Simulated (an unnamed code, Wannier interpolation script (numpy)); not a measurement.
**YTe: Hall response under strain**

How sensitive is the Hall response of YTe to the lattice?

Method: LDA, plane waves, spinors with spin–orbit coupling; Wannier interpolation on the unnamed code's states.

The database entry behind the starting cell differs from later determinations by our own check (0.1 to 0.3 % short, probably kX units), so it need not match the best structure at ambient conditions.

**1. The starting structure**

Symmetry: Fm-3m, No. 225, cubic system. The conventional cell has a = 6.080 Å, b = 6.080 Å, c = 6.080 Å, α = 90.00°, β = 90.00°, γ = 90.00°. Nearest to Y lie 6 Te at 3.04 Å. Nearest to Te lie 6 Y at 3.04 Å. Farther neighbours and most contacts between anions are not listed.

The cell is taken from the Crystallography Open Database. 

**2. SCF on spinors, the unnamed code**

A spin Hall current needs spin–orbit coupling here, so the states are spinors from the start. The run fixes the density and the energy scale for the windows of the Wannier step. A path through the zone is solved too, as a test for the model.

input.yaml reads:

```yaml
crystal:
  lattice:
    - [0.0, 3.04, 3.04]
    - [3.04, 0.0, 3.04]
    - [3.04, 3.04, 0.0]
  atoms:
    - { symbol: "Y", position: [0.5, 0.5, 0.5] }
    - { symbol: Te, position: [0.0, 0.0, 0.0] }
kpoints:
  mp_grid: { grid: [6, 6, 6] }
  band_path:
    path:
      - [0.0, 0.0, 0.0]
      - [0.5, 0.0, 0.5]
      - [0.625, 0.25, 0.625]
      - [0.375, 0.375, 0.75]
      - [0.0, 0.0, 0.0]
      - [0.5, 0.5, 0.5]
    npoints: 15
scf:
  occupations: { method: fermi_dirac, width: 0.05 }
  n_extra_bands: 13
  max_iter: 120
hamiltonian:
  xc: lda
magnetization:
  noncollinear: true
  spin_orbit: true
output:
  write_bands: true
  eigenvalues: true
checkpoint:
  write: ck
```

On the command line:

```bash
$ dft run input.yaml --threads 2 --pin off --max-ram 5120MiB --backend cpu --events-out ev --progress --plain --runs-dir out
```

Numbers of over 12 decimals in the logs are rounded to 6 here.

Log:

```text
scf.n_extra_bands = 13 over 27 filled bands (N_el = 27.0): the run solves 40 bands
Engine: dft, aarch64-unknown-linux-gnu
Pseudopotentials: kind: paw_fr
Pseudopotential: Y, paw_fr, valence charge 11, recommended cutoff 420 eV (normal), Y.paw#standard-fr
Pseudopotential: Te, paw_fr, valence charge 16, recommended cutoff 420 eV (normal), Te.paw#standard-fr
Functional definition: SPW92
[...]
k-point 0: bands = [... 23 lower, 10.2854, 10.2854, 10.2854, 11.8427, 11.8427, 11.8427, 11.8427, 11.8935, ... 9 higher]
  k-point 1: bands = [... 23 lower, 9.0615, 9.4101, 9.4101, 12.1549, 12.1549, 12.2558, 12.2558, 12.2765, ... 9 higher]
  k-point 2: bands = [... 23 lower, 8.1018, 8.4944, 8.4944, 12.6818, 12.6818, 13.1686, 13.1686, 13.1688, ... 9 higher]
  k-point 15: bands = [... 23 lower, 7.7367, 8.0776, 8.0776, 11.7962, 11.7962, 13.5829, 13.5829, 13.9243, ... 9 higher]
[key lines of the parts left out:]
SCF converged after 8 iterations
Magnetization: |M| = 0.0000 μB,  M = (+0.0000, +0.0000, +0.0000) μB
Free energy (F): -10578.890021 eV
Fermi energy:    12.169411 eV
```

Elapsed: 13 s, on 2 threads of Arm Neoverse V2, shared host; peak memory 0.47 GiB; 25 s of CPU time.

This step gave:

- Fermi energy: 12.17 eV

The run, held to time reversal, converged; its Fermi energy lies at 12.17 eV on this program's zero.

**3. The Wannier set**

The dense sums are done on a tight-binding model made from this coarse mesh. The frozen window covers the Fermi energy, where the model has to be best; the outer window reaches high to give the trial orbitals states to project on.

Trial orbitals: Y 5s, Y 4d, Te 5s and Te 5p (20 spinor functions). The windows are counted from the Fermi energy of the run before: outer to 10.7 eV above it, frozen to 1.1 eV.

input.yaml, the sections that differ from step 2:

```yaml
kpoints:
  mp_grid: { grid: [6, 6, 6] }
checkpoint:
  read: ck
output:
  wannier:
    kmesh: [4, 4, 4]
    projections:
      - { species: "Y", l: s, shell: 5 }
      - { species: "Y", l: d, shell: 4 }
      - { species: Te, l: s, shell: 5 }
      - { species: Te, l: p, shell: 5 }
    seedname: w
    disentanglement: { window: [-1.32, 22.85], frozen_window: [-1.32, 13.25] }
# crystal, scf, hamiltonian, magnetization: as in step 2
```

Log:

```text
[...]
Crystal: 2 atoms, lattice volume = 56.189 Å³
Basis set: ecut = 420 eV, 1067 PW (Γ)
Bands: 40, of which v1, the nominal top of the filled ones, is band 27 counted from 1 (26 counted from 0)
Symmetry: 48 space group operations + 48 with time reversal
[...]
k-points: 16 of 216
Projection manifold: j_resolved (fully-relativistic pseudo-atomic orbitals)
[...]
k-point 0: bands = [... 23 lower, 10.2854, 10.2854, 10.2854, 11.8427, 11.8427, 11.8427, 11.8427, 11.8935, ... 9 higher]
  k-point 1: bands = [... 23 lower, 9.0615, 9.4101, 9.4101, 12.1549, 12.1549, 12.2558, 12.2558, 12.2765, ... 9 higher]
  k-point 2: bands = [... 23 lower, 8.1018, 8.4944, 8.4944, 12.6818, 12.6818, 13.1686, 13.1686, 13.1688, ... 9 higher]
  k-point 15: bands = [... 23 lower, 7.7367, 8.0776, 8.0776, 11.7962, 11.7962, 13.5829, 13.5829, 13.9243, ... 9 higher]
[key lines of the parts left out:]
SCF converged after 3 iterations
Magnetization: |M| = 0.0000 μB,  M = (+0.0000, +0.0000, +0.0000) μB
Free energy (F): -10578.890021 eV
Fermi energy:    12.169411 eV
```

Run time: 11 s. Hardware: 2 threads; peak memory 0.49 GiB; 20 s of CPU time.

The run warns that some states missed the solver's threshold; the test on the path below shows whether that reached the model.

The run wrote the overlaps, projections and energies for the next step.

**4. Interpolation on dense meshes**

Now the model is summed over the zone. Several meshes show the convergence; the finer ones use the symmetry of the state to skip equivalent points.

A script picks the subspace from the projections, lowers the spread by a short descent, and takes spin and orbital operators from the orthonormalised projections. Pairs of states closer than 0.02 eV are damped in the spin and orbital sums (the key broadening serves the optics alone). Meshes are rounded to multiples of the Wannier mesh, and the results are averaged over the point group, which imposes its zeros and equalities. The tops of the windows are set anew from the energies on the Wannier mesh. 

berry.in reads:

```
seed = w
model = projections
fermi_energy = 12.16941
temperature = 300
threads = 2
electrons = 9
meshes = 28 28 28  60 60 60  88 88 88
reduce_mesh = true
outer_window = -1.32 22.74
frozen_window = -1.32 13.50
subspace_iterations = 15
spread_steps = 150
start = atomic
broadening = 0.05
bands_file = bands.tsv
path = 0 0 0  0.5 0 0.5  0.625 0.25 0.625  0.375 0.375 0.75  0 0 0  0.5 0.5 0.5
check_window = 1.33
```

On the command line:

```bash
$ python berry.py berry.in
```

Log:

```text
Wannier interpolation of Berry-phase quantities

 bands 50, functions 20, k-points 64 (4 4 4), neighbours 8
 states in the outer window: 26 to 30; frozen: 8 to 18
 subspace: Omega_I = 40.3226 A^2 after 15 iterations; least singular value of the projections 1.84e-08; spread descent 129 steps; share on the trial orbitals 0.9830
 total spread 52.2330 A^2
   n      centre (A)                     spread (A^2)
   1    3.0885    3.0568    2.9756     5.7687
   2    2.9898    3.0208    3.0988     5.7762
   3    3.0399    3.0401    3.0396     1.9606
   4    3.0401    3.0400    3.0404     1.9606
   5    3.0392    3.0398    3.0394     2.4792
   6    3.0409    3.0401    3.0405     2.4790
[...]
sums are averaged over 96 operations of the point group (48 with time reversal)
 Fermi level of the model for 9 electrons at 300 K: 12.1671 eV (-2 meV from the typed one)

 bands on the path within 1.33 eV of the Fermi level: miss against the run's own, r.m.s. 79.5 meV, largest 528 meV (646 levels)
 model ready after 6 s

 anomalous Hall conductivity at the Fermi level (S/cm)
   mesh            T = 0: yz          zx          xy    |  T: yz          zx          xy       seconds   points summed
   28   28   28          0.0         0.0         0.0  |         0.0         0.0         0.0       8.0     21952
   60   60   60          0.0         0.0         0.0  |         0.0         0.0         0.0       2.9      7680
   88   88   88          0.0         0.0         0.0  |         0.0         0.0         0.0       7.5     20992
 mesh 28 28 28: spin Hall z:xy x:yz y:zx     -84.9     -84.9     -84.9; orbital     202.0     202.0     202.0; Nernst   0.000   0.000   0.000
 mesh 60 60 60: spin Hall z:xy x:yz y:zx     -95.3     -95.3     -95.3; orbital     209.9     209.9     209.9; Nernst   0.000   0.000   0.000
 mesh 88 88 88: spin Hall z:xy x:yz y:zx     -90.9     -90.9     -90.9; orbital     208.9     208.9     208.9; Nernst   0.000   0.000   0.000
 largest part removed by the averaging on the shifted mesh 28 28 28 (noise of model and mesh): ahc 1, shc 30, ohc 34

 at the Fermi level, T = 300 K: states below 9.000, density of states 1.071 /eV a cell
[...]
plasma energies xx yy zz (eV):    6.020    6.020    6.020
[...]
spin Hall conductivity ((hbar/e) S/cm); rows current, columns field
   x         0.0        0.0        0.0
             0.0        0.0      -90.9
             0.0       90.9        0.0
   y         0.0        0.0       90.9
             0.0        0.0        0.0
           -90.9        0.0        0.0
   z         0.0      -90.9        0.0
            90.9        0.0        0.0
             0.0        0.0        0.0
 orbital (atom-centred) Hall conductivity ((hbar/e) S/cm); rows current, columns field
   x         0.0        0.0        0.0
             0.0        0.0      208.9
             0.0     -208.9        0.0
   y         0.0        0.0     -208.9
             0.0        0.0        0.0
           208.9        0.0        0.0
   z         0.0      208.9        0.0
          -208.9        0.0        0.0
             0.0        0.0        0.0
[...]
done after 24 s
```

Run time: 24 s. Hardware: 2 threads; peak memory 0.16 GiB.

The model misses the run's bands near the Fermi energy by more than 50 meV r.m.s. or 400 meV, so its sums are not taken as properties.

Read from the output:

* least singular value of the projections: 1.84e-8
* miss along the path near the Fermi energy, r.m.s.: 0.07951 eV
* miss along the path near the Fermi energy, largest: 0.5278 eV

**5. Self-consistent run, the unnamed code**

The cell is changed (volume strain +0.060, counted from the unstrained cell), and the chain is run anew.

The cell differs from the one that the last finished run ended in (a 4.299 → 4.384 Å, b 4.299 → 4.384 Å, c 4.299 → 4.384 Å).

input.yaml, the sections that differ from step 3:

```yaml
crystal:
  lattice:
    - [0.0, 3.09962298, 3.09962298]
    - [3.09962298, 0.0, 3.09962298]
    - [3.09962298, 3.09962298, 0.0]
  atoms:
    - { symbol: "Y", position: [0.5, 0.5, 0.5] }
    - { symbol: Te, position: [0.0, 0.0, 0.0] }
kpoints:
  mp_grid: { grid: [6, 6, 6] }
  band_path:
    path:
      - [0.0, 0.0, 0.0]
      - [0.5, 0.0, 0.5]
      - [0.625, 0.25, 0.625]
      - [0.375, 0.375, 0.75]
      - [0.0, 0.0, 0.0]
      - [0.5, 0.5, 0.5]
    npoints: 15
output:
  write_bands: true
  eigenvalues: true
checkpoint:
  write: ck
# scf, hamiltonian, magnetization: as in step 3
```

On the command line:

```bash
$ dft run input.yaml --threads 2 --pin off --max-ram 5120MiB --backend cpu --events-out ev --progress --plain --runs-dir out
```

Log:

```text
[...]
Crystal: 2 atoms, lattice volume = 59.560 Å³
Basis set: ecut = 420 eV, 1211 PW (Γ)
Bands: 40, of which v1, the nominal top of the filled ones, is band 27 counted from 1 (26 counted from 0)
Symmetry: 48 space group operations + 48 with time reversal
[...]
k-points: 16 of 216
Projection manifold: j_resolved (fully-relativistic pseudo-atomic orbitals)
[...]
k-point 0: bands = [... 23 lower, 9.4257, 9.4257, 9.4257, 11.0928, 11.0928, 11.0928, 11.0928, 11.1429, ... 9 higher]
  k-point 1: bands = [... 23 lower, 8.2967, 8.6461, 8.6461, 11.3504, 11.3504, 11.4760, 11.4760, 11.4928, ... 9 higher]
  k-point 2: bands = [... 23 lower, 7.4117, 7.8013, 7.8013, 11.8380, 11.8380, 12.3229, 12.3229, 12.3234, ... 9 higher]
  k-point 15: bands = [... 23 lower, 7.0393, 7.3700, 7.3700, 11.0263, 11.0263, 12.6163, 12.6163, 13.0085, ... 9 higher]
[key lines of the parts left out:]
SCF converged after 8 iterations
Magnetization: |M| = 0.0000 μB,  M = (+0.0000, +0.0000, +0.0000) μB
Free energy (F): -10578.815785 eV
Fermi energy:    11.378783 eV
```

The job ended after 13 s (2 threads; peak memory 0.48 GiB).

Read from the output:

| Quantity | Value |
| --- | --- |
| Fermi energy | 11.38 eV |

The run, held to time reversal, converged; its Fermi energy lies at 11.38 eV on this program's zero.

**6. Wannier functions**

The Wannier step is made anew for this run.

Trial orbitals: Y 5s, Y 4d, Te 5s and Te 5p (20 spinor functions). The windows are counted from the Fermi energy of the run before: outer to 10.3 eV above it, frozen to 0.7 eV.

input.yaml, the sections that differ from step 5:

```yaml
kpoints:
  mp_grid: { grid: [6, 6, 6] }
checkpoint:
  read: ck
output:
  wannier:
    kmesh: [4, 4, 4]
    projections:
      - { species: "Y", l: s, shell: 5 }
      - { species: "Y", l: d, shell: 4 }
      - { species: Te, l: s, shell: 5 }
      - { species: Te, l: p, shell: 5 }
    seedname: w
    disentanglement: { window: [-1.91, 21.68], frozen_window: [-1.91, 12.03] }
# crystal, scf, hamiltonian, magnetization: as in step 5
```

Log:

```text
[...]
Crystal: 2 atoms, lattice volume = 59.560 Å³
Basis set: ecut = 420 eV, 1211 PW (Γ)
Bands: 40, of which v1, the nominal top of the filled ones, is band 27 counted from 1 (26 counted from 0)
Symmetry: 48 space group operations + 48 with time reversal
[...]
k-points: 16 of 216
Projection manifold: j_resolved (fully-relativistic pseudo-atomic orbitals)
[...]
k-point 0: bands = [... 23 lower, 9.4257, 9.4257, 9.4257, 11.0929, 11.0929, 11.0929, 11.0929, 11.1429, ... 9 higher]
  k-point 1: bands = [... 23 lower, 8.2967, 8.6461, 8.6461, 11.3504, 11.3504, 11.4760, 11.4760, 11.4928, ... 9 higher]
  k-point 2: bands = [... 23 lower, 7.4117, 7.8013, 7.8013, 11.8381, 11.8381, 12.3230, 12.3230, 12.3234, ... 9 higher]
  k-point 15: bands = [... 23 lower, 7.0393, 7.3700, 7.3700, 11.0263, 11.0263, 12.6164, 12.6164, 13.0085, ... 9 higher]
[key lines of the parts left out:]
SCF converged after 2 iterations
Magnetization: |M| = 0.0000 μB,  M = (+0.0000, +0.0000, +0.0000) μB
Free energy (F): -10578.815785 eV
Fermi energy:    11.378792 eV
```

Run time: 11 s. Hardware: 2 threads; peak memory 0.5 GiB.

The run warns that some states missed the solver's threshold; the test on the path below shows whether that reached the model.

The run wrote the overlaps, projections and energies for the next step.

**7. Berry-phase sums**

The script again builds its own model from the overlaps and sums it.

berry.in reads:

```
seed = w
model = projections
fermi_energy = 11.37878
temperature = 300
threads = 2
electrons = 9
meshes = 28 28 28  60 60 60  88 88 88
reduce_mesh = true
outer_window = -1.91 21.52
frozen_window = -1.91 12.28
subspace_iterations = 15
spread_steps = 150
start = atomic
broadening = 0.1
bands_file = bands.tsv
path = 0 0 0  0.5 -0 0.5  0.625 0.25 0.625  0.375 0.375 0.75  0 0 0  0.5 0.5 0.5
check_window = 0.9
```

On the command line:

```bash
$ python berry.py berry.in
```

Log:

```text
Wannier interpolation of Berry-phase quantities

 bands 52, functions 20, k-points 64 (4 4 4), neighbours 8
 states in the outer window: 26 to 32; frozen: 8 to 18
 subspace: Omega_I = 40.8609 A^2 after 15 iterations; least singular value of the projections 3.40e-01; spread descent 64 steps; share on the trial orbitals 0.9903
 total spread 46.5490 A^2
   n      centre (A)                     spread (A^2)
   1    3.1010    3.1008    3.0984     4.3036
   2    3.0982    3.0985    3.1008     4.3036
   3    3.0996    3.0996    3.0996     1.9640
   4    3.0996    3.0997    3.0996     1.9640
   5    3.1024    3.0996    3.0987     2.5518
   6    3.0969    3.0996    3.1005     2.5518
[...]
sums are averaged over 96 operations of the point group (48 with time reversal)
 Fermi level of the model for 9 electrons at 300 K: 11.3756 eV (-3 meV from the typed one)

 bands on the path within 0.9 eV of the Fermi level: miss against the run's own, r.m.s. 71.5 meV, largest 468 meV (510 levels)
 model ready after 4 s

 anomalous Hall conductivity at the Fermi level (S/cm)
   mesh            T = 0: yz          zx          xy    |  T: yz          zx          xy       seconds   points summed
   28   28   28          0.0         0.0         0.0  |         0.0         0.0         0.0       7.9     21952
   60   60   60          0.0         0.0         0.0  |         0.0         0.0         0.0       2.9      7680
   88   88   88          0.0         0.0         0.0  |         0.0         0.0         0.0       7.5     20992
 mesh 28 28 28: spin Hall z:xy x:yz y:zx    -118.1    -118.1    -118.1; orbital     169.6     169.6     169.6; Nernst   0.000   0.000   0.000
 mesh 60 60 60: spin Hall z:xy x:yz y:zx    -133.6    -133.6    -133.6; orbital     174.8     174.8     174.8; Nernst   0.000   0.000   0.000
 mesh 88 88 88: spin Hall z:xy x:yz y:zx    -129.5    -129.5    -129.5; orbital     172.6     172.6     172.6; Nernst   0.000   0.000   0.000
 largest part removed by the averaging on the shifted mesh 28 28 28 (noise of model and mesh): ahc 0, shc 17, ohc 22

 at the Fermi level, T = 300 K: states below 9.000, density of states 1.171 /eV a cell
[...]
plasma energies xx yy zz (eV):    5.737    5.737    5.737
[...]
spin Hall conductivity ((hbar/e) S/cm); rows current, columns field
   x         0.0        0.0        0.0
             0.0        0.0     -129.5
             0.0      129.5        0.0
   y         0.0        0.0      129.5
             0.0        0.0        0.0
          -129.5        0.0        0.0
   z         0.0     -129.5        0.0
           129.5        0.0        0.0
             0.0        0.0        0.0
 orbital (atom-centred) Hall conductivity ((hbar/e) S/cm); rows current, columns field
   x         0.0        0.0        0.0
             0.0        0.0      172.6
             0.0     -172.6        0.0
   y         0.0        0.0     -172.6
             0.0        0.0        0.0
           172.6        0.0        0.0
   z         0.0      172.6        0.0
          -172.6        0.0        0.0
             0.0        0.0        0.0
[...]
done after 23 s
```

Wall time 23 s (2 threads); peak memory 0.16 GiB.

The model misses the run's bands near the Fermi energy by more than 50 meV r.m.s. or 400 meV, so its sums are not taken as properties.

Read from the output:

```
least singular value of the projections            : 0.3402
miss along the path near the Fermi energy, r.m.s.  : 0.07150 eV
miss along the path near the Fermi energy, largest : 0.4681 eV
```

**8. SCF on spinors, the unnamed code**

The cell is changed (volume strain +0.030, counted from the unstrained cell), and the chain is run anew.

The cell differs from the one that the last finished run ended in (a 4.384 → 4.342 Å, b 4.384 → 4.342 Å, c 4.384 → 4.342 Å).

input.yaml, the sections that differ from step 6:

```yaml
crystal:
  lattice:
    - [0.0, 3.07010097, 3.07010097]
    - [3.07010097, 0.0, 3.07010097]
    - [3.07010097, 3.07010097, 0.0]
  atoms:
    - { symbol: "Y", position: [0.5, 0.5, 0.5] }
    - { symbol: Te, position: [0.0, 0.0, 0.0] }
kpoints:
  mp_grid: { grid: [6, 6, 6] }
  band_path:
    path:
      - [0.0, 0.0, 0.0]
      - [0.5, 0.0, 0.5]
      - [0.625, 0.25, 0.625]
      - [0.375, 0.375, 0.75]
      - [0.0, 0.0, 0.0]
      - [0.5, 0.5, 0.5]
    npoints: 15
output:
  write_bands: true
  eigenvalues: true
checkpoint:
  write: ck
# scf, hamiltonian, magnetization: as in step 6
```

On the command line:

```bash
$ dft run input.yaml --threads 2 --pin off --max-ram 5120MiB --backend cpu --events-out ev --progress --plain --runs-dir out
```

Log:

```text
[...]
Crystal: 2 atoms, lattice volume = 57.875 Å³
Basis set: ecut = 420 eV, 1139 PW (Γ)
Bands: 40, of which v1, the nominal top of the filled ones, is band 27 counted from 1 (26 counted from 0)
Symmetry: 48 space group operations + 48 with time reversal
[...]
k-points: 16 of 216
Projection manifold: j_resolved (fully-relativistic pseudo-atomic orbitals)
[...]
k-point 0: bands = [... 23 lower, 9.8426, 9.8426, 9.8426, 11.4582, 11.4582, 11.4582, 11.4582, 11.5086, ... 9 higher]
  k-point 1: bands = [... 23 lower, 8.6682, 9.0172, 9.0172, 11.7424, 11.7424, 11.8559, 11.8559, 11.8744, ... 9 higher]
  k-point 2: bands = [... 23 lower, 7.7470, 8.1381, 8.1381, 12.2488, 12.2488, 12.7351, 12.7351, 12.7354, ... 9 higher]
  k-point 15: bands = [... 23 lower, 7.3774, 7.7132, 7.7132, 11.4007, 11.4007, 13.0863, 13.0863, 13.4546, ... 9 higher]
[key lines of the parts left out:]
SCF converged after 8 iterations
Magnetization: |M| = 0.0000 μB,  M = (+0.0000, +0.0000, +0.0000) μB
Free energy (F): -10578.861703 eV
Fermi energy:    11.763806 eV
```

Elapsed: 13 s, on 2 threads; peak memory 0.47 GiB.

Read from the output:

```
Fermi energy : 11.76 eV
```

The run, held to time reversal, converged; its Fermi energy lies at 11.76 eV on this program's zero.

(Part 1 of 2 ends here.)

[Logs and program files are shortened in this print: banners, set-up blocks, solver, clock and traceback lines can be left out without a mark of their own.]

[Logs are printed without paths, hosts, clocks, repeated set-up lines and the standing remarks that a program may print on its own settings, such as how far it seeks lower states.]

[Hosts, paths, dates, database ids (printed as entryN), source tags and the programs' standing remarks are cut or masked in the printed files.]

[Where a cell is said to come from a database of computed structures, the database is the Materials Project.]

[Lattice constants of own cells that a recipe calls measured were typed without a cited source.]
